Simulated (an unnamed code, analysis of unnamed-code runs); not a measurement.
# O adatom (hollow) on monolayer Bi, part 3 of 3

Question: how strongly does the O adatom (hollow) bind to monolayer Bi, in which spin state, and does it put states into the gap? Model: a cell of 18 host atoms with 1 O put in, with vacuum above and below.

unnamed code; plane-wave PAW DFT, PBE; supercells relaxed in a periodic cell with vacuum, the primitive cell and the final single points with the Coulomb interaction cut along the normal.

So far, gap on the k-mesh (eV): step 4 (band edges against the vacuum level) 0.574.

### 6. Energies and states on the vacuum scale (continued)

Level of this step: plane-wave PAW DFT, PBE, Coulomb cut-off along the normal; single point of a defect in a monolayer on the structure relaxed with PBE (unnamed code).

States next to the filling edge at the first k-point, on the run's own zero (eigenstates.tsv). The participation number counts the atoms that a state is spread over, of 19; bands count from 0.

```csv
spin,band,energy (eV),occupation,participation,largest share on,share
both,132,-5.159,2.00,11.1,Bi11,0.16
both,133,-5.099,2.00,11.7,Bi16,0.17
both,134,-4.996,2.00,14.1,Bi18,0.11
both,135,-4.944,2.00,12.5,O19,0.14
both,136,-4.567,2.00,15.7,Bi10,0.09
both,137,-4.289,2.00,18.1,Bi1,0.08
both,138,-3.545,0.00,15.5,Bi2,0.10
both,139,-3.330,0.00,16.1,Bi15,0.10
both,140,-3.323,0.00,14.1,Bi8,0.12
both,141,-3.217,0.00,13.1,Bi1,0.10
both,142,-3.029,0.00,15.0,Bi9,0.10
```

Under PBE at the first k-point of a 2×2×1 Γ-centred mesh, the highest filled state is spread over 18 of 19 atoms, and the lowest empty one, 0.74 eV above it, is spread over 16 of 19 atoms.

Löwdin populations of the atoms near the centre, and their excess over far atoms of the same element, which can also hold differences between inequivalent host sites (the log counts sites from 0):

```csv
atom,distance from the centre (Å),electrons,excess
O19,0.36,6.781,-
Bi3,2.23,14.504,-0.466
Bi13,2.30,14.515,-0.455
Bi15,2.55,14.824,-0.146
Bi18,3.64,15.015,0.046
Bi10,3.67,15.009,0.039
Bi16,3.82,15.047,0.077
Bi5,5.05,14.972,0.002
```

Smooth density of the highest filled band in the ca plane at fractional y = 0.556, through the centre, with atoms of O within 0.45 Å of it.

Values in units of 1e-2 Å⁻³, 13 rows by 16 columns, each cell a mean:
```
0.0 0.0 0.0 0.0 0.2 0.5 0.7 1.3 0.7 0.1 0.0 0.0 0.0 0.0 0.0 0.0
0.0 0.0 0.0 0.0 0.2 0.3 0.3 0.3 0.3 0.0 0.0 0.0 0.0 0.0 0.0 0.0
0.0 0.0 0.0 0.0 0.0 0.0 0.0 0.2 2.2 0.0 0.0 0.0 0.0 0.0 0.0 0.0
0.0 0.0 0.0 0.0 0.0 0.1 0.1 0.4 0.7 0.0 0.0 0.0 0.0 0.0 0.0 0.0
0.0 0.0 0.0 0.0 0.3 0.9 0.9 0.7 0.2 0.0 0.0 0.0 0.0 0.0 0.0 0.0
0.0 0.0 0.0 0.0 0.3 0.9 0.8 0.4 0.1 0.0 0.0 0.0 0.0 0.0 0.0 0.0
0.0 0.0 0.0 0.0 0.0 0.1 0.1 0.0 0.0 0.0 0.0 0.0 0.0 0.0 0.0 0.0
0.0 0.0 0.0 0.0 0.0 0.0 0.0 0.0 0.0 0.0 0.0 0.0 0.0 0.0 0.0 0.0
0.0 0.0 0.0 0.0 0.1 0.2 0.1 0.1 0.0 0.0 0.0 0.0 0.0 0.0 0.0 0.0
0.0 0.0 0.0 0.0 0.2 0.4 0.5 0.3 0.1 0.0 0.0 0.0 0.0 0.0 0.0 0.0
0.0 0.0 0.0 0.0 0.1 0.2 0.2 0.1 0.0 0.0 0.0 0.0 0.0 0.0 0.0 0.0
0.0 0.0 0.0 0.0 0.0 0.0 0.0 0.0 0.0 0.0 0.0 0.0 0.0 0.0 0.0 0.0
0.0 0.0 0.0 0.0 0.1 0.2 0.2 0.3 0.2 0.0 0.0 0.0 0.0 0.0 0.0 0.0
```
Columns run along c (16.0 Å, from fractional 0.32 to 0.78 of the cell), rows up along a (13.0 Å). Atoms in or near the plane, at fractional coordinates: O at (0.56, 0.79).

Smooth density of the lowest empty band in the ca plane at fractional y = 0.556, through the centre, with atoms of O within 0.45 Å of it.

Ten steps, logarithmic in the rise over the least value, from '0' (0.000 Å⁻³) to '9' (0.058 Å⁻³), each cell a mean:
```
00000000011223333566654321100000000000000000
00000000011111102466665432100000000000000000
00000000000111113456653221110000000000000000
00000000000011223444347631110000000000000000
00000000000111122221379853110000000000000000
00000000000111111000144653210000000000000000
00000000000111101111012332210000000000000000
00000000000111112333222222110000000000000000
00000000000111123444433322110000000000000000
00000000000111123344433322100000000000000000
00000000000111111223333221100000000000000000
00000000000111100011222211000000000000000000
00000000000111111111111111000000000000000000
00000000001111111101111110000000000000000000
00000000001111100000111110000000000000000000
00000000001110001111122111000000000000000000
00000000001111233332122111000000000000000000
00000000001111344432111110000000000000000000
00000000000001223210001100000000000000000000
00000000000100000000000000000000000000000000
00000000001111111111111000000000000000000000
00000000011222333333221100000000000000000000
00000000011233344444332100000000000000000000
00000000012233444555543211000000000000000000
```
Columns run along c (16.0 Å, from fractional 0.32 to 0.78 of the cell), rows up along a (13.0 Å). Atoms in or near the plane, at fractional coordinates: O at (0.56, 0.79).

Valence density in the ca plane at fractional y = 0.556, through the centre, with atoms of O within 0.45 Å of it. It is the smooth field of the valence electrons, not physical close to the nuclei.

Values in e/Å³, 13 rows by 16 columns, each cell a mean:
```
0.0 0.0 0.0 0.0 0.1 0.2 0.3 0.7 0.2 0.0 0.0 0.0 0.0 0.0 0.0 0.0
0.0 0.0 0.0 0.0 0.0 0.1 0.2 0.6 0.5 0.1 0.0 0.0 0.0 0.0 0.0 0.0
0.0 0.0 0.0 0.0 0.0 0.0 0.1 0.8 3.6 0.2 0.0 0.0 0.0 0.0 0.0 0.0
0.0 0.0 0.0 0.0 0.0 0.0 0.1 0.2 0.5 0.1 0.0 0.0 0.0 0.0 0.0 0.0
0.0 0.0 0.0 0.0 0.1 0.2 0.3 0.3 0.1 0.0 0.0 0.0 0.0 0.0 0.0 0.0
0.0 0.0 0.0 0.0 0.1 0.2 0.2 0.2 0.1 0.0 0.0 0.0 0.0 0.0 0.0 0.0
0.0 0.0 0.0 0.0 0.0 0.0 0.1 0.0 0.0 0.0 0.0 0.0 0.0 0.0 0.0 0.0
0.0 0.0 0.0 0.0 0.0 0.0 0.0 0.0 0.0 0.0 0.0 0.0 0.0 0.0 0.0 0.0
0.0 0.0 0.0 0.0 0.1 0.2 0.2 0.1 0.0 0.0 0.0 0.0 0.0 0.0 0.0 0.0
0.0 0.0 0.0 0.0 0.1 0.3 0.3 0.1 0.0 0.0 0.0 0.0 0.0 0.0 0.0 0.0
0.0 0.0 0.0 0.0 0.0 0.1 0.1 0.0 0.0 0.0 0.0 0.0 0.0 0.0 0.0 0.0
0.0 0.0 0.0 0.0 0.0 0.0 0.0 0.0 0.0 0.0 0.0 0.0 0.0 0.0 0.0 0.0
0.0 0.0 0.0 0.0 0.0 0.1 0.1 0.1 0.0 0.0 0.0 0.0 0.0 0.0 0.0 0.0
```
Columns run along c (16.0 Å, from fractional 0.32 to 0.78 of the cell), rows up along a (13.0 Å). Atoms in or near the plane, at fractional coordinates: O at (0.56, 0.79).

Formation energy from total energies, with O (O2 molecule) as references:

```csv
total moment (μB),formation energy (eV)
0,-0.80
```

### 7. What came out

```json
{
 "valence top of the perfect sheet below vacuum": "4.16 eV",
 "gap of the perfect sheet (PBE)": "0.57 eV",
 "largest displacement, common shift taken out": "0.72 Å",
 "height of the adatom over the sheet's highest atom": "0.85 Å",
 "shortest bond of the adatom": "Bi 2.15 Å",
 "formation energy, elements as references (PBE)": "-0.80 eV",
 "moment of the lowest state among those obtained": "0 μB"
}
```

In words: Under PBE the neutral adatom costs -0.80 eV against the perfect sheet and the elements' reference phases, so it is downhill from them, without spin polarisation, the only state obtained. Keep in mind: the images lie 13.0 Å apart in the plane; semilocal functionals make the gap too small and spread bound carriers; Kohn–Sham levels are not transition levels, and excitons, strong in sheets, are left out; spin–orbit coupling, which matters for the heavy atoms here, is left out; the binding of the gas molecule that sets a chemical potential is uncorrected; a free-standing sheet, no substrate.

Wall times in the study that this comes from, which may hold more runs than are used here (unnamed code, cutoff 420 eV):

| run | level | formula | atoms | charge | k-mesh | hardware | runs | wall time |
| --- | --- | --- | --- | --- | --- | --- | --- | --- |
| relaxation of atoms | PBE, spin-polarised | O | 2 | 0 | 1×1×1 | 1 thread of Intel Xeon at 2.80GHz (Skylake/Cascade Lake), shared host | 1 | 89 s |
| cell relaxation | PBE | Bi | 2 | 0 | 8×8×1 | 4 threads of Arm Neoverse V1, shared host | 1 | 10 s |
| SCF | PBE | Bi | 18 | 0 | 1×1×1 to 2×2×1 | 4 threads of Arm Neoverse V1, shared host | 2 | 4.8 to 7.7 s each |
| relaxation of atoms | PBE | Bi | 18 | 0 | 2×2×1 | 4 threads of Arm Neoverse V1, shared host | 1 | 74 s |
| SCF and bands | PBE | Bi | 2 | 0 | 6×6×1 to 8×8×1 | 4 threads of Arm Neoverse V1, shared host | 6 | 2.2 to 4.9 s each |
| relaxation of atoms | PBE | Bi18O | 19 | 0 | 2×2×1 | 4 threads of Arm Neoverse V1, shared host | 3 | 95 s to 7.7 min each |
| relaxation of atoms | PBE, spin-polarised | Bi18O | 19 | -1 to +1 | 2×2×1 | 4 threads of Arm Neoverse V1, shared host | 6 | 6.2 to 21 min each |
| SCF | PBE | Bi18O | 19 | 0 | 2×2×1 | 4 threads of Arm Neoverse V1, shared host | 1 | 2.2 min |
| SCF | PBE, spin-polarised | Bi18O | 19 | +1 | 2×2×1 | 4 threads of Arm Neoverse V1, shared host | 1 | 5.3 min |
| relaxation of atoms | PBE | Bi8O | 9 | 0 | 3×3×1 | 4 threads of Arm Neoverse V1, shared host | 2 | 1.7 to 2.7 min each |
| relaxation of atoms | PBE, spin-polarised | Bi8O | 9 | -1 | 3×3×1 | 4 threads of Arm Neoverse V1, shared host | 2 | 82 s to 2.7 min each |
| relaxation of atoms | PBE | Bi32O | 33 | 0 | 2×2×1 | 4 threads of Arm Neoverse V1, shared host | 1 | 16 min |
| relaxation of atoms | PBE, spin-polarised | Bi32O | 33 | -1 to +1 | 2×2×1 | 4 threads of Arm Neoverse V1, shared host | 2 | 14 to 20 min each |
| cell relaxation | PBE | Bi | 2 | 0 | 10×10×10 | 6 threads of Arm Neoverse V2, overloaded host | 1 | 49 s |

[Logs are printed without paths, hosts, clocks, repeated set-up lines and the standing remarks that a program may print on its own settings, such as how far it seeks lower states.]

[Hosts, paths, dates, database ids (printed as entryN), source tags and the programs' standing remarks are cut or masked in the printed files.]

[Maps of the electrostatic potential energy from the unnamed code leave out the sawtooth potential of an applied field or a dipole correction, so their vacuum need not be flat.]
